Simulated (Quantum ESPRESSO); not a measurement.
# Collinear magnetic orders of MnS2 (Hauerite) with Quantum ESPRESSO

A self-consistent run ends on one state, which hangs on the start. Several orders of MnS2 (Hauerite) are started in Quantum ESPRESSO and their energies compared.

Program: Quantum ESPRESSO 7.5. Level of theory: PBEsol with U = 4 eV on Mn d (ortho-atomic projectors); plane waves with GBRV 1.5 PBEsol potentials, no spin-orbit coupling. Results are calculated unless marked as measured.

### Step 1. Starting point

The structure is cubic, space group Pa-3 (No. 205). The conventional cell has a = 6.097 Å, b = 6.097 Å, c = 6.097 Å, α = 90.00°, β = 90.00°, γ = 90.00°. Nearest to Mn lie 6 S at 2.59 Å. Nearest to S lie 1 S at 2.09 Å and 3 Mn at 2.59 Å. Farther neighbours and most contacts between anions are not listed.

As a file:

```cif
data_structure
_symmetry_space_group_name_H-M 'P 1'
_symmetry_Int_Tables_number 1
_cell_length_a 6.0970
_cell_length_b 6.0970
_cell_length_c 6.0970
_cell_angle_alpha 90.000
_cell_angle_beta 90.000
_cell_angle_gamma 90.000
_cell_volume 226.65
loop_
_atom_site_label
_atom_site_type_symbol
_atom_site_fract_x
_atom_site_fract_y
_atom_site_fract_z
_atom_site_occupancy
Mn1 Mn 0.00000 0.00000 0.00000 1
Mn2 Mn 0.50000 0.00000 0.50000 1
Mn3 Mn 0.50000 0.50000 0.00000 1
Mn4 Mn 0.00000 0.50000 0.50000 1
S5 S 0.40120 0.40120 0.40120 1
S6 S 0.09880 0.59880 0.90120 1
S7 S 0.90120 0.09880 0.59880 1
S8 S 0.59880 0.90120 0.09880 1
S9 S 0.59880 0.59880 0.59880 1
S10 S 0.90120 0.40120 0.09880 1
S11 S 0.09880 0.90120 0.40120 1
S12 S 0.40120 0.09880 0.90120 1
```

The cell comes from the Crystallography Open Database.

### Step 2. Run 1, typed as ferro ++++

The signs are those of the starting moments on the seeded atoms, the atoms that are given a moment.

The input, pw.in:

```
&CONTROL
  calculation = 'scf'
  prefix = 'pwscf'
  outdir = './tmp'
  pseudo_dir = './pseudo'
  disk_io = 'nowf'
/
&SYSTEM
  ibrav = 0
  celldm(1) = 8
  nat = 12
  ntyp = 2
  ecutwfc = 40
  ecutrho = 280
  nbnd = 79
  occupations = 'smearing'
  smearing = 'fd'
  degauss = 0.00367493
  nspin = 2
  starting_magnetization(1) = 0.3
  starting_magnetization(2) = 0
/
&ELECTRONS
  conv_thr = 2.4d-08
  electron_maxstep = 150
  mixing_beta = 0.3
/
ATOMIC_SPECIES
Mn     54.9380 mn_pbesol_v1.5.uspp.F.UPF
S      32.0600 s_pbesol_v1.4.uspp.F.UPF
CELL_PARAMETERS alat
   1.4402075227304    0.0000000000000    0.0000000000000
   0.0000000000000    1.4402075227304    0.0000000000000
   0.0000000000000    0.0000000000000    1.4402075227304
ATOMIC_POSITIONS crystal
Mn      0.0000000000    0.0000000000    0.0000000000
Mn      0.5000000000    0.0000000000    0.5000000000
Mn      0.5000000000    0.5000000000    0.0000000000
Mn      0.0000000000    0.5000000000    0.5000000000
S       0.4012000000    0.4012000000    0.4012000000
S       0.0988000000    0.5988000000    0.9012000000
S       0.9012000000    0.0988000000    0.5988000000
S       0.5988000000    0.9012000000    0.0988000000
S       0.5988000000    0.5988000000    0.5988000000
S       0.9012000000    0.4012000000    0.0988000000
S       0.0988000000    0.9012000000    0.4012000000
S       0.4012000000    0.0988000000    0.9012000000
K_POINTS automatic
4 4 4 0 0 0
HUBBARD {ortho-atomic}
U Mn-3d 4.0000
```

On the command line:

```
$ OMP_NUM_THREADS=1 mpirun -n 4 pw.x -nk 4 -in pw.in > pw.out
```

The program printed:

```text
Program PWSCF v.7.5 starts

     Message from routine setup:
     using ibrav=0 with symmetry is DISCOURAGED, use correct ibrav instead

     K-points division:     npool     =       4
     Subspace diagonalization in iterative solution of the eigenvalue problem:

     G-vector sticks info
     --------------------
     sticks:   dense  smooth     PW     G-vecs:    dense   smooth      PW
     Sum        2965    1693    489               121265    52299    8217

     Using Slab Decomposition

     bravais-lattice index     =            0
     lattice parameter (alat)  =       8.0000  a.u.
     unit-cell volume          =    1529.4849 (a.u.)^3
     number of atoms/cell      =           12
     number of atomic types    =            2
     number of electrons       =       108.00
     number of Kohn-Sham states=           79
     kinetic-energy cutoff     =      40.0000  Ry
     charge density cutoff     =     280.0000  Ry
     scf convergence threshold =      2.4E-08
     mixing beta               =       0.3000
     number of iterations used =            8  plain     mixing
     Exchange-correlation= SLA  PW   PSX  PSC
                           (   1   4  10   8   0   0   0)
     Hubbard projectors: ortho-atomic
     Hubbard parameters of DFT+U (Dudarev formulation) in eV:
     U(Mn-3d) =  4.0000

     Internal variables: lda_plus_u =T, lda_plus_u_kind = 0

     Internal variables: orbital_resolved =F, hub_pot_fix =F, apply_U = F

     celldm(1)=   8.000000  celldm(2)=   0.000000  celldm(3)=   0.000000
     celldm(4)=   0.000000  celldm(5)=   0.000000  celldm(6)=   0.000000

     crystal axes: (cart. coord. in units of alat)
               a(1) = (   1.440208   0.000000   0.000000 )
               a(2) = (   0.000000   1.440208   0.000000 )
               a(3) = (   0.000000   0.000000   1.440208 )

     reciprocal axes: (cart. coord. in units 2 pi/alat)
               b(1) = (  0.694344  0.000000  0.000000 )
               b(2) = (  0.000000  0.694344  0.000000 )
               b(3) = (  0.000000  0.000000  0.694344 )

     PseudoPot. # 1 for Mn read from file:
     mn_pbesol_v1.5.uspp.F.UPF
     Pseudo is Ultrasoft + core correction, Zval = 15.0
     Generated by new atomic code, or converted to UPF format
     Using radial grid of  859 points,  6 beta functions with:
                l(1) =   0
                l(2) =   0
                l(3) =   1
                l(4) =   1
                l(5) =   2
                l(6) =   2
     Q(r) pseudized with  8 coefficients,  rinner =    0.950   0.950   0.950
                                                       0.950   0.950

     PseudoPot. # 2 for S  read from file:
     s_pbesol_v1.4.uspp.F.UPF
     Pseudo is Ultrasoft + core correction, Zval =  6.0
     Generated by new atomic code, or converted to UPF format
     Using radial grid of  907 points,  6 beta functions with:
                l(1) =   0
                l(2) =   0
                l(3) =   1
                l(4) =   1
                l(5) =   2
                l(6) =   2
     Q(r) pseudized with  8 coefficients,  rinner =    1.300   1.300   1.300
                                                       1.300   1.300

     atomic species   valence    mass     pseudopotential
     Mn               15.00    54.93800     Mn( 1.00)
     S                 6.00    32.06000     S ( 1.00)

     Starting magnetic structure
     atomic species   magnetization
     Mn              0.300
     S               0.000

     24 Sym. Ops., with inversion, found (18 have fractional translation)

   Cartesian axes

     site n.     atom                  positions (alat units)
         1        Mn     tau(   1) = (   0.0000000   0.0000000   0.0000000  )
         2        Mn     tau(   2) = (   0.7201038   0.0000000   0.7201038  )
         3        Mn     tau(   3) = (   0.7201038   0.7201038   0.0000000  )
         4        Mn     tau(   4) = (   0.0000000   0.7201038   0.7201038  )
         5        S      tau(   5) = (   0.5778113   0.5778113   0.5778113  )
         6        S      tau(   6) = (   0.1422925   0.8623963   1.2979150  )
         7        S      tau(   7) = (   1.2979150   0.1422925   0.8623963  )
         8        S      tau(   8) = (   0.8623963   1.2979150   0.1422925  )
         9        S      tau(   9) = (   0.8623963   0.8623963   0.8623963  )
        10        S      tau(  10) = (   1.2979150   0.5778113   0.1422925  )
        11        S      tau(  11) = (   0.1422925   1.2979150   0.5778113  )
        12        S      tau(  12) = (   0.5778113   0.1422925   1.2979150  )

     number of k points=    11  Fermi-Dirac smearing, width (Ry)=  0.0037
                       cart. coord. in units 2pi/alat
        k(    1) = (   0.0000000   0.0000000   0.0000000), wk =   0.0156250
        k(    2) = (   0.0000000   0.0000000   0.1735861), wk =   0.0937500
        k(    3) = (   0.0000000   0.0000000  -0.3471722), wk =   0.0468750
        k(    4) = (   0.0000000   0.1735861   0.1735861), wk =   0.1875000
        k(    5) = (   0.0000000   0.1735861  -0.3471722), wk =   0.0937500
        [... 6 further k-points ...]

     Dense  grid:   121265 G-vectors     FFT dimensions: (  64,  64,  64)

     Smooth grid:    52299 G-vectors     FFT dimensions: (  48,  48,  48)

     Check: negative core charge=   -0.000027
     Generating pointlists ...
     new r_m :   0.2524 (alat units)  2.0191 (a.u.) for type    1
     new r_m :   0.2033 (alat units)  1.6266 (a.u.) for type    2

     Initial potential from superposition of free atoms

     starting charge     105.9994, renormalised to     108.0000

     STARTING HUBBARD OCCUPATIONS:

     =================== HUBBARD OCCUPATIONS ===================
     ------------------------ ATOM    1 ------------------------
     Tr[ns(  1)] (up, down, total) =   5.00000  0.00000  5.00000
     Atomic magnetic moment for atom   1 =   5.00000
     [... lines left out ...]
     ------------------------ ATOM    2 ------------------------
     Tr[ns(  2)] (up, down, total) =   5.00000  0.00000  5.00000
     Atomic magnetic moment for atom   2 =   5.00000
     [... lines left out ...]
     ------------------------ ATOM    3 ------------------------
     Tr[ns(  3)] (up, down, total) =   5.00000  0.00000  5.00000
     Atomic magnetic moment for atom   3 =   5.00000
     [... lines left out ...]
     ------------------------ ATOM    4 ------------------------
     Tr[ns(  4)] (up, down, total) =   5.00000  0.00000  5.00000
     Atomic magnetic moment for atom   4 =   5.00000
     [... lines left out ...]
     Number of occupied Hubbard levels =   20.0000

     Atomic wfc used for Hubbard projectors are orthogonalized

     Starting wfcs are   84 randomized atomic wfcs

     Self-consistent Calculation

     iteration #  1     ecut=    40.00 Ry     beta= 0.30
     Davidson diagonalization with overlap
     ethr =  1.00E-02,  avg # of iterations =  5.0

     =================== HUBBARD OCCUPATIONS ===================
     ------------------------ ATOM    1 ------------------------
     Tr[ns(  1)] (up, down, total) =   4.89580  0.17235  5.06814
     Atomic magnetic moment for atom   1 =   4.72345
     [... lines left out ...]
     ------------------------ ATOM    2 ------------------------
     Tr[ns(  2)] (up, down, total) =   4.89580  0.17235  5.06814
     Atomic magnetic moment for atom   2 =   4.72345
     [... lines left out ...]
     ------------------------ ATOM    3 ------------------------
     Tr[ns(  3)] (up, down, total) =   4.89580  0.17235  5.06814
     Atomic magnetic moment for atom   3 =   4.72345
     [... lines left out ...]
     ------------------------ ATOM    4 ------------------------
     Tr[ns(  4)] (up, down, total) =   4.89580  0.17235  5.06814
     Atomic magnetic moment for atom   4 =   4.72345
     [... lines left out ...]
     Number of occupied Hubbard levels =   20.2726

     Threshold (ethr) on eigenvalues was too large:
     Diagonalizing with lowered threshold

     Davidson diagonalization with overlap
     ethr =  9.45E-04,  avg # of iterations =  1.8

     total energy              =   -1036.20938297 Ry
     estimated scf accuracy    <       1.11849839 Ry

     total magnetization       =    19.97 Bohr mag/cell
     absolute magnetization    =    19.97 Bohr mag/cell

     iteration #  2     ecut=    40.00 Ry     beta= 0.30
     Davidson diagonalization with overlap
     ethr =  1.04E-03,  avg # of iterations =  2.0

     total energy              =   -1036.39752623 Ry
     estimated scf accuracy    <       0.11660094 Ry

     total magnetization       =    20.00 Bohr mag/cell
     absolute magnetization    =    20.00 Bohr mag/cell

     iteration #  3     ecut=    40.00 Ry     beta= 0.30
     Davidson diagonalization with overlap
     ethr =  1.08E-04,  avg # of iterations =  6.6

     negative rho (up, down):  0.000E+00 1.868E-03

     total energy              =   -1036.42027843 Ry
     estimated scf accuracy    <       0.04863773 Ry

     total magnetization       =    20.00 Bohr mag/cell
     absolute magnetization    =    20.00 Bohr mag/cell

     [... further iterations left out ...]

     iteration #  9     ecut=    40.00 Ry     beta= 0.30
     Davidson diagonalization with overlap
     ethr =  3.22E-09,  avg # of iterations =  4.0

     negative rho (up, down):  0.000E+00 2.720E-03

     total energy              =   -1036.42600972 Ry
     estimated scf accuracy    <       0.00000026 Ry

     total magnetization       =    20.00 Bohr mag/cell
     absolute magnetization    =    20.00 Bohr mag/cell

     iteration # 10     ecut=    40.00 Ry     beta= 0.30
     Davidson diagonalization with overlap
     ethr =  2.41E-10,  avg # of iterations =  4.3

     negative rho (up, down):  0.000E+00 2.720E-03

     total energy              =   -1036.42600997 Ry
     estimated scf accuracy    <       0.00000007 Ry

     total magnetization       =    20.00 Bohr mag/cell
     absolute magnetization    =    20.00 Bohr mag/cell

     iteration # 11     ecut=    40.00 Ry     beta= 0.30
     Davidson diagonalization with overlap
     ethr =  6.23E-11,  avg # of iterations =  2.4

     negative rho (up, down):  0.000E+00 2.720E-03

     total energy              =   -1036.42600999 Ry
     estimated scf accuracy    <       0.00000005 Ry

     total magnetization       =    20.00 Bohr mag/cell
     absolute magnetization    =    20.00 Bohr mag/cell

     iteration # 12     ecut=    40.00 Ry     beta= 0.30
     Davidson diagonalization with overlap
     ethr =  4.59E-11,  avg # of iterations =  2.0

     negative rho (up, down):  0.000E+00 2.719E-03

     Magnetic moment per site  (integrated on atomic sphere of radius R)
     atom   1 (R=0.252)  charge= 13.1387  magn=  4.4502
     atom   2 (R=0.252)  charge= 13.1387  magn=  4.4502
     atom   3 (R=0.252)  charge= 13.1387  magn=  4.4502
     atom   4 (R=0.252)  charge= 13.1387  magn=  4.4502
     atom   5 (R=0.203)  charge=  3.1497  magn=  0.0453
     atom   6 (R=0.203)  charge=  3.1497  magn=  0.0453
     atom   7 (R=0.203)  charge=  3.1497  magn=  0.0453
     atom   8 (R=0.203)  charge=  3.1497  magn=  0.0453
     atom   9 (R=0.203)  charge=  3.1497  magn=  0.0453
     atom  10 (R=0.203)  charge=  3.1497  magn=  0.0453
     atom  11 (R=0.203)  charge=  3.1497  magn=  0.0453
     atom  12 (R=0.203)  charge=  3.1497  magn=  0.0453

     End of self-consistent calculation

     =================== HUBBARD OCCUPATIONS ===================
     ------------------------ ATOM    1 ------------------------
     Tr[ns(  1)] (up, down, total) =   4.96536  0.27601  5.24137
     Atomic magnetic moment for atom   1 =   4.68935
     [... lines left out ...]
     ------------------------ ATOM    2 ------------------------
     Tr[ns(  2)] (up, down, total) =   4.96536  0.27601  5.24137
     Atomic magnetic moment for atom   2 =   4.68935
     [... lines left out ...]
     ------------------------ ATOM    3 ------------------------
     Tr[ns(  3)] (up, down, total) =   4.96536  0.27601  5.24137
     Atomic magnetic moment for atom   3 =   4.68935
     [... lines left out ...]
     ------------------------ ATOM    4 ------------------------
     Tr[ns(  4)] (up, down, total) =   4.96536  0.27601  5.24137
     Atomic magnetic moment for atom   4 =   4.68935
     [... lines left out ...]
     Number of occupied Hubbard levels =   20.9655

     [... lines left out ...]
     the Fermi energy is     9.2848 ev

!    total energy              =   -1036.42601001 Ry
     estimated scf accuracy    <          5.7E-09 Ry
     smearing contrib. (-TS)   =      -0.00000933 Ry
     internal energy E=F+TS    =   -1036.42600069 Ry

     The total energy is F=E-TS. E is the sum of the following terms:
     one-electron contribution =    -591.49685377 Ry
     hartree contribution      =     334.29221173 Ry
     xc contribution           =    -172.81074522 Ry
     ewald contribution        =    -606.57718300 Ry
     Hubbard energy            =       0.16656958 Ry

     total magnetization       =    20.00 Bohr mag/cell
     absolute magnetization    =    20.00 Bohr mag/cell

     convergence has been achieved in  12 iterations

=------------------------------------------------------------------------------=
   JOB DONE.
=------------------------------------------------------------------------------=
```

Elapsed: 2.8 min, on 4 MPI ranks of Intel Xeon Platinum 8259CL at 2.50GHz (Skylake/Cascade Lake), shared host; peak memory 1.2 GiB.

Spin moment in the atom's sphere by atom:

| atom | spin moment in the atom's sphere (μB) |
| --- | --- |
| Mn1 | 4.45 |
| Mn2 | 4.45 |
| Mn3 | 4.45 |
| Mn4 | 4.45 |
| S5 | 0.05 |
| S6 | 0.05 |
| S7 | 0.05 |
| S8 | 0.05 |
| S9 | 0.05 |
| S10 | 0.05 |
| S11 | 0.05 |
| S12 | 0.05 |

This step gave:

```yaml
smearing_term_ts: 1.27e-4 eV
magnetization: 20 μB
absolute_magnetization: 20.00 μB
final_state: ferromagnetic
```

[end of part 1 of 2]

[Logs and program files are shortened in this print: banners, set-up blocks, solver, clock and traceback lines can be left out without a mark of their own.]

[Logs are printed without paths, hosts, clocks, repeated set-up lines and the standing remarks that a program may print on its own settings, such as how far it seeks lower states.]

[Hosts, paths, dates, database ids (printed as entryN), source tags and the programs' standing remarks are cut or masked in the printed files.]

[Where a cell is said to come from a database of computed structures, the database is the Materials Project.]
